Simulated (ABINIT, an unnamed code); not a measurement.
## BAs (F-43m): elastic constants by linear response

How stiff is BAs (F-43m), and how do its ions respond?

Calculated with ABINIT 10.8.3; DFT LDA, scalar-relativistic, plane waves, PseudoDojo norm-conserving pseudopotentials.

Most raw output is cut from this account.

## (1) Set-up

Symmetry: F-43m, No. 216, cubic system. The conventional cell has a = 4.777 Å, b = 4.777 Å, c = 4.777 Å, α = 90.00°, β = 90.00°, γ = 90.00°. Nearest to B lie 4 As at 2.07 Å. Nearest to As lie 4 B at 2.07 Å. Farther neighbours are not listed.

As a file:

```cif
data_structure
_symmetry_space_group_name_H-M 'P 1'
_symmetry_Int_Tables_number 1
_cell_length_a 3.3778
_cell_length_b 3.3778
_cell_length_c 3.3778
_cell_angle_alpha 60.000
_cell_angle_beta 60.000
_cell_angle_gamma 60.000
_cell_volume 27.25
loop_
_atom_site_label
_atom_site_type_symbol
_atom_site_fract_x
_atom_site_fract_y
_atom_site_fract_z
_atom_site_occupancy
B1 B 0.00000 0.00000 0.00000 1
As2 As 0.25000 0.25000 0.25000 1
```

## (2) A probe with smearing

A first run with smearing and empty bands tells whether the crystal has a gap, which decides between fixed occupations and smearing later on.

probe.abi reads:

```
# ground state
tolvrs 1.0d-08
prtden 1
prtwf 1

# basis, mesh and filling
ecut 47.0
ecutsm 3.0
ngkpt 6 6 6
nshiftk 1
shiftk 0.0 0.0 0.0
istwfk *1
occopt 7
tsmear 0.005
nband 15
nstep 100
diemac 9.0
prtebands 0
prtgsr 0
useylm 1

# cell and atoms
acell 6.383209678 6.383209678 6.383209678
rprim 
    -0.7071067812 0.0 0.7071067812
    0.0 0.7071067812 0.7071067812
    -0.7071067812 0.7071067812 0.0
ntypat 2
znucl 5 33
natom 2
typat 1 2
xred 
    0.0 0.0 0.0
    0.25 0.25 0.25
pp_dirpath "./pseudo"
pseudos "B.upf, As.upf"
```

On the command line:

```
$ OMP_NUM_THREADS=1 mpirun -n 8 abinit probe.abi > probe.log
```

This step gave:

```yaml
volume_per_atom: 13.63 Å³
pressure: -3.895 GPa
gap_on_the_k_mesh: 1.239 eV
```

A gap of 1.2 eV opens on this mesh, so the crystal is taken as an insulator.

## (3) Relaxing the cell and atoms

The harmonic expansion needs vanishing forces, and a free crystal bears no stress, so cell and atoms are brought to rest. Stress is more sensitive to the basis than forces are: the last 3 Ha under the cutoff are smoothed with ecutsm.

relax.abi reads:

```
# relaxation
ionmov 2
optcell 2
dilatmx 1.08
ntime 40
tolmxf 1.0d-05
tolvrs 1.0d-14
prtwf 0
prtden 0
chksymtnons 0

# basis, mesh and filling
ecut 47.0
ecutsm 3.0
ngkpt 10 10 10
nshiftk 1
shiftk 0.0 0.0 0.0
istwfk *1
occopt 1
nband 9
nstep 100
diemac 9.0
prtebands 0
prtgsr 0
useylm 1

# cell and atoms
acell 6.383209678 6.383209678 6.383209678
rprim 
    -0.7071067812 0.0 0.7071067812
    0.0 0.7071067812 0.7071067812
    -0.7071067812 0.7071067812 0.0
ntypat 2
znucl 5 33
natom 2
typat 1 2
xred 
    0.0 0.0 0.0
    0.25 0.25 0.25
pp_dirpath "./pseudo"
pseudos "B.upf, As.upf"
```

On the command line:

```
$ OMP_NUM_THREADS=1 mpirun -n 8 abinit relax.abi > relax.log
```

Relaxation path:

```
step  energy less that of the first step (eV)  largest force (eV/Å)  volume (Å³)
   1                                   0.0000                0.0000        27.25
   2                                  -0.0064                0.0000        26.93
   3                                  -0.0096                0.0000        26.48
   4                                  -0.0096                0.0000        26.49
```

| conventional cell, symmetrised | before | after | change |
| --- | --- | --- | --- |
| a (Å) | 4.777 | 4.732 | -0.9 % |
| b (Å) | 4.777 | 4.732 | -0.9 % |
| c (Å) | 4.777 | 4.732 | -0.9 % |
| volume (Å³/atom) | 13.63 | 13.25 | -2.8 % |

Final coordinates:

```cif
data_structure
_symmetry_space_group_name_H-M 'P 1'
_symmetry_Int_Tables_number 1
_cell_length_a 3.3461
_cell_length_b 3.3461
_cell_length_c 3.3461
_cell_angle_alpha 60.000
_cell_angle_beta 60.000
_cell_angle_gamma 60.000
_cell_volume 26.49
loop_
_atom_site_label
_atom_site_type_symbol
_atom_site_fract_x
_atom_site_fract_y
_atom_site_fract_z
_atom_site_occupancy
B1 B 0.00000 0.00000 0.00000 1
As2 As 0.25000 0.25000 0.25000 1
```

This step gave:

```yaml
volume_per_atom: 13.25 Å³
pressure: -0.001661 GPa
```

The volume changes by -2.8 % in this run and stands -2.8 % from the first cell.

## (4) Self-consistent run for the response

The response is built on these wavefunctions, so the potential is converged far more tightly than an energy would need. The mesh is shifted off Γ, since shifted meshes converge sums over the zone faster. ecutsm smooths the kinetic energy at the cutoff, which the strain response needs since the basis changes with the cell.

gs.abi reads:

```
# ground state
tolvrs 1.0d-16
prtden 1
prtwf 1

# basis, mesh and filling
ecut 47.0
ecutsm 3.0
ngkpt 8 8 8
nshiftk 4
shiftk 
    0.5 0.5 0.5
    0.5 0.0 0.0
    0.0 0.5 0.0
    0.0 0.0 0.5
istwfk *1
occopt 1
nband 9
nstep 100
diemac 9.0
prtebands 0
prtgsr 0
useylm 1

# cell and atoms
acell 6.323207134 6.323207134 6.323207134
rprim 
    -0.7071067812 0.0 0.7071067812
    0.0 0.7071067812 0.7071067812
    -0.7071067812 0.7071067812 0.0
ntypat 2
znucl 5 33
natom 2
typat 1 2
xred 
    0.0 0.0 0.0
    0.25 0.25 0.25
pp_dirpath "./pseudo"
pseudos "B.upf, As.upf"
```

On the command line:

```
$ OMP_NUM_THREADS=1 mpirun -n 8 abinit gs.abi > gs.log
```

Numbers from this step:

* pressure: -6.64e-4 GPa

The cell stands at -6.6e-4 GPa, close enough for phonons.

## (5) The gap at rest

Empty bands on the ground state's density check that the gap assumed so far is there in this cell.

gap.abi reads:

```
# empty bands on the ground state's density
iscf -2
getden_filepath "gso_DEN"
tolwfr 1.0d-12
nbdbuf 2
prtwf 0

# basis, mesh and filling
ecut 47.0
ecutsm 3.0
ngkpt 12 12 12
nshiftk 1
shiftk 0.0 0.0 0.0
istwfk *1
occopt 1
nband 13
nstep 100
diemac 9.0
prtebands 0
prtgsr 0
useylm 1

# cell and atoms
acell 6.323207134 6.323207134 6.323207134
rprim 
    -0.7071067812 0.0 0.7071067812
    0.0 0.7071067812 0.7071067812
    -0.7071067812 0.7071067812 0.0
ntypat 2
znucl 5 33
natom 2
typat 1 2
xred 
    0.0 0.0 0.0
    0.25 0.25 0.25
pp_dirpath "./pseudo"
pseudos "B.upf, As.upf"
```

On the command line:

```
$ OMP_NUM_THREADS=1 mpirun -n 8 abinit gap.abi > gap.log
```

Numbers from this step:

```yaml
gap_on_the_k_mesh: 1.122 eV
```

In this cell the gap on the mesh is 1.1 eV, indirect (smallest direct 3.3 eV), so fixed occupations hold.

## (6) Zone-centre response

The derivative of the wavefunctions by k comes first, since the response to a field is built on it; then the field and the displacements that symmetry doesn't supply are solved at q = 0. Strain perturbations add the elastic and piezoelectric tensors.

It reads the wavefunctions written in step 4.

dfpt_gamma.abi reads:

```
ndtset 2

# common to the responses
getwfk_filepath "gso_WFK"
kptopt 2
nqpt 1
qpt 0.0 0.0 0.0
asr 0
chneut 0

# d/dk
rfelfd1 2
rfdir1 1 1 1
iscf1 -3
tolwfr1 1.0d-20

# displacements, field, strain
rfphon2 1
rfatpol2 1 2
rfdir2 1 1 1
rfelfd2 3
getddk2 1
rfstrs2 3
tolvrs2 1.0d-10
prtwf2 0

# basis, mesh and filling
ecut 47.0
ecutsm 3.0
ngkpt 8 8 8
nshiftk 4
shiftk 
    0.5 0.5 0.5
    0.5 0.0 0.0
    0.0 0.5 0.0
    0.0 0.0 0.5
istwfk *1
occopt 1
nband 9
nstep 100
diemac 9.0
prtebands 0
prtgsr 0
useylm 1

# cell and atoms
acell 6.323207134 6.323207134 6.323207134
rprim 
    -0.7071067812 0.0 0.7071067812
    0.0 0.7071067812 0.7071067812
    -0.7071067812 0.7071067812 0.0
ntypat 2
znucl 5 33
natom 2
typat 1 2
xred 
    0.0 0.0 0.0
    0.25 0.25 0.25
pp_dirpath "./pseudo"
pseudos "B.upf, As.upf"
```

On the command line:

```
$ OMP_NUM_THREADS=1 mpirun -n 8 abinit dfpt_gamma.abi > dfpt_gamma.log
```

Numbers from this step:

| Quantity | Value |
| --- | --- |
| miss of the charge sum rule | 2.69e-5 e |
| largest acoustic frequency at the zone centre before the sum rule | 1.29 cm⁻¹ |
| highest optical zone-centre mode (no LO-TO term) | 700.5 cm⁻¹ |
| lowest optical zone-centre mode | 700.5 cm⁻¹ |
| mean high-frequency dielectric constant | 9.601 |
| largest Born charge in size (third of the trace) | 0.5382 e |

Born charge (rows field, columns displacement), before the sum rule (e), principal values of the symmetric part by kind of site:

```
atom  atoms with these values      low   middle     high     mean
  B1                        1  -0.5382  -0.5382  -0.5382  -0.5382
 As2                        1   0.5382   0.5382   0.5382   0.5382
```

In full for As2:

```
0.5382 0.0000 0.0000
0.0000 0.5382 0.0000
0.0000 0.0000 0.5382
```

High-frequency dielectric tensor:

```
9.60 0.00 0.00
0.00 9.60 0.00
0.00 0.00 9.60
```

The acoustic modes at Γ come out as far as 1.3 cm⁻¹ from zero, where they should vanish, a small numerical error; the Born charges miss their sum rule by 2.7e-5 e, which is good.

## (7) Modes with the sum rule

anaddb reads the merged derivatives, imposes the acoustic sum rule and charge neutrality, and adds the LO-TO term along chosen directions. Relaxed-ion constants follow from the clamped ones, the internal strain and the force constants.

anaddb.abi reads:

```
ddb_filepath "gamma_DDB"
output_file "anaddb.abo"
outdata_prefix "anaddb"
asr 1
chneut 1
enunit 2
eivec 1
nph1l 1
qph1l 0.0 0.0 0.0 1.0
dieflag 3
nph2l 3
qph2l 
    1.0 0.0 0.0 0.0
    0.0 0.0 1.0 0.0
    1.0 1.0 1.0 0.0
elaflag 3
instrflag 1
piezoflag 3
```

mrgddb.in reads:

```
gamma_DDB
merged
2
dfpt_gammao_DS2_DDB
gso_DDB
```

On the command line:

```
$ mrgddb < mrgddb.in > mrgddb.log
$ OMP_NUM_THREADS=1 anaddb anaddb.abi > anaddb.log
```

Numbers from this step:

```yaml
miss_of_the_charge_sum_rule: 2.70e-5 e
mean_static_dielectric_constant: 9.717
highest_mode_moved_by_the_lo_to_term: 704.7 cm⁻¹
```

No LO-TO term; unit eigenvectors of the mass-weighted matrix, from anaddb's displacements. Modes at Γ, with each element's share of the kinetic energy:

| mode | frequency (cm⁻¹) | symmetry | B % | As % |
| --- | --- | --- | --- | --- |
| 1 | 0.0 | acoustic | 13 | 87 |
| 2 | 0.0 | acoustic | 13 | 87 |
| 3 | 0.0 | acoustic | 13 | 87 |
| 4 | 700.5 | T2 | 87 | 13 |
| 5 | 700.5 | T2 | 87 | 13 |
| 6 | 700.5 | T2 | 87 | 13 |

Displacements in mode 4 (700.5 cm⁻¹), the largest set to 1:
```
B1   0.00  0.00  1.00
As2  0.00  0.00 -0.14
```

Trace of the oscillator strength, degenerate modes summed. Lines of the infrared spectrum (strongest = 100):

```
position (cm⁻¹)  lines merged  IR intensity, relative
            700             3                     100
```

Static dielectric tensor (ions relaxed, fixed cell):

```
9.72 0.00 0.00
0.00 9.72 0.00
0.00 0.00 9.72
```

C, clamped ions (GPa):

```
289.5  75.3  75.3   0.0   0.0   0.0
 75.3 289.5  75.3   0.0   0.0   0.0
 75.3  75.3 289.5   0.0   0.0   0.0
  0.0   0.0   0.0 177.2   0.0   0.0
  0.0   0.0   0.0   0.0 177.2   0.0
  0.0   0.0   0.0   0.0   0.0 177.2
```

C, relaxed ions (GPa):

```
289.5  75.3  75.3   0.0   0.0   0.0
 75.3 289.5  75.3   0.0   0.0   0.0
 75.3  75.3 289.5   0.0   0.0   0.0
  0.0   0.0   0.0 156.1   0.0   0.0
  0.0   0.0   0.0   0.0 156.1   0.0
  0.0   0.0   0.0   0.0   0.0 156.1
```

Piezoelectric e, clamped ions (C/m²). Tensor:

| field along | xx | yy | zz | yz | xz | xy |
| --- | --- | --- | --- | --- | --- | --- |
| x | 0 | 0 | 0 | -0.0059 | 0 | 0 |
| y | 0 | 0 | 0 | 0 | -0.0059 | 0 |
| z | 0 | 0 | 0 | 0 | 0 | -0.0059 |

Piezoelectric e, relaxed ions (C/m²). Tensor:

| field along | xx | yy | zz | yz | xz | xy |
| --- | --- | --- | --- | --- | --- | --- |
| x | 0 | 0 | 0 | 0.1413 | 0 | 0 |
| y | 0 | 0 | 0 | 0 | 0.1413 | 0 |
| z | 0 | 0 | 0 | 0 | 0 | 0.1413 |

The rule moves no optical mode by more than 0.1 cm⁻¹.

## (8) Sum rules set otherwise (asr 0)

Without the rule the raw error of the acoustic modes shows.

Changes to anaddb.abi since step 7:

```diff
@@ -3,4 +3,4 @@
 outdata_prefix "anaddb"
-asr 1
-chneut 1
+asr 0
+chneut 0
 enunit 2
```

mrgddb.in is that of step 7.

Zone-centre frequencies as printed; negative means imaginary. Modes:

```csv
mode,frequency (cm⁻¹)
1,1.29
2,1.29
3,1.29
4,700.5
5,700.5
6,700.5
```

## (9) Finite strains in the unnamed code

Finite strains of the cell give the same constants by another road.

This step: DFT LDA, scalar-relativistic, plane waves, PseudoDojo norm-conserving pseudopotentials (unnamed code).

input.yaml reads:

```yaml
crystal:
  lattice:
    - [-2.3660479605, 0.0, 2.3660479605]
    - [0.0, 2.3660479605, 2.3660479605]
    - [-2.3660479605, 2.3660479605, 0.0]
  atoms:
    - { symbol: B, position: [0.0, 0.0, 0.0] }
    - { symbol: As, position: [0.25, 0.25, 0.25] }
kpoints:
  mp_grid: { grid: [12, 12, 12] }
hamiltonian:
  xc: lda
  pseudopotentials: { kind: nc, accuracy: standard }
scf:
  occupations: { method: fixed }
output:
  forces: true
  stress: true
  eigenvalues: true
basis:
  ecutwfc: 1278.935
elastic:
  mode: relaxed_ion
```

On the command line:

```
$ dft run input.yaml --threads 8 --pin off --max-ram 16384MiB --backend cpu --events-out ev --progress --plain --runs-dir out
```

The job ended after 55 s (8 threads; peak memory 0.76 GiB; 7 min of CPU time).

This step gave:

| Property | Result |
| --- | --- |
| pressure | -0.001135 GPa |

The Voigt bulk modulus by finite strains is 146.7 GPa.

## (10) Side by side

The two runs side by side. Further quantities:

```
 quantity  ABINIT  unnamed
C11 (GPa)   289.5   289.6
C12 (GPa)   75.31   75.32
C13 (GPa)   75.31   75.32
C22 (GPa)   289.5   289.6
C23 (GPa)   75.31   75.32
C33 (GPa)   289.5   289.6
C44 (GPa)   156.1   156.1
C55 (GPa)   156.1   156.1
C66 (GPa)   156.1   156.1
```

## (11) Summary of results

| Item | Value |
| --- | --- |
| space group after relaxation | F-43m |
| volume per atom | 13.2 Å³ |
| highest optical zone-centre mode (no LO-TO term) | 700.5 cm⁻¹ |
| highest mode moved by the LO-TO term | 704.7 cm⁻¹ |
| mean high-frequency dielectric constant | 9.60 |
| largest Born charge in size (third of the trace) | 0.538 e |
| mean static dielectric constant | 9.72 |
| C11, C33, C44, C12 (relaxed ions) | 289.5, 289.5, 156.1, 75.31 GPa |
| imaginary optical modes at the zone centre (no q mesh in this session) | none |

BAs (F-43m) has a bulk modulus of 146.7 GPa (Voigt mean, relaxed ions). Its largest piezoelectric constant is 0.14 C/m² in size. At the LDA level the optical modes of BAs (F-43m) at the zone centre (no LO-TO term) lie at 700 cm⁻¹. Along the directions run, the highest mode that the macroscopic field moves lies at 705 cm⁻¹. Lattice motion raises the mean dielectric constant from 9.601 to 9.717. Letting the ions relax under strain lowers the stiffness by up to 21 GPa. Strain response and finite strains agree within 0.0 % of the largest constant. The Lyddane-Sachs-Teller relation holds: (ωLO/ωTO)² is 1.01 and ε₀/ε∞ is 1.01. These are harmonic frequencies at zero temperature: anharmonic shifts and linewidths and thermal expansion are left out.

[Host names and launcher messages were left out of these logs when they were recorded.]

[Logs are printed without paths, hosts, clocks, repeated set-up lines and the standing remarks that a program may print on its own settings, such as how far it seeks lower states.]

[Hosts, paths, dates, database ids (printed as entryN), source tags and the programs' standing remarks are cut or masked in the printed files.]
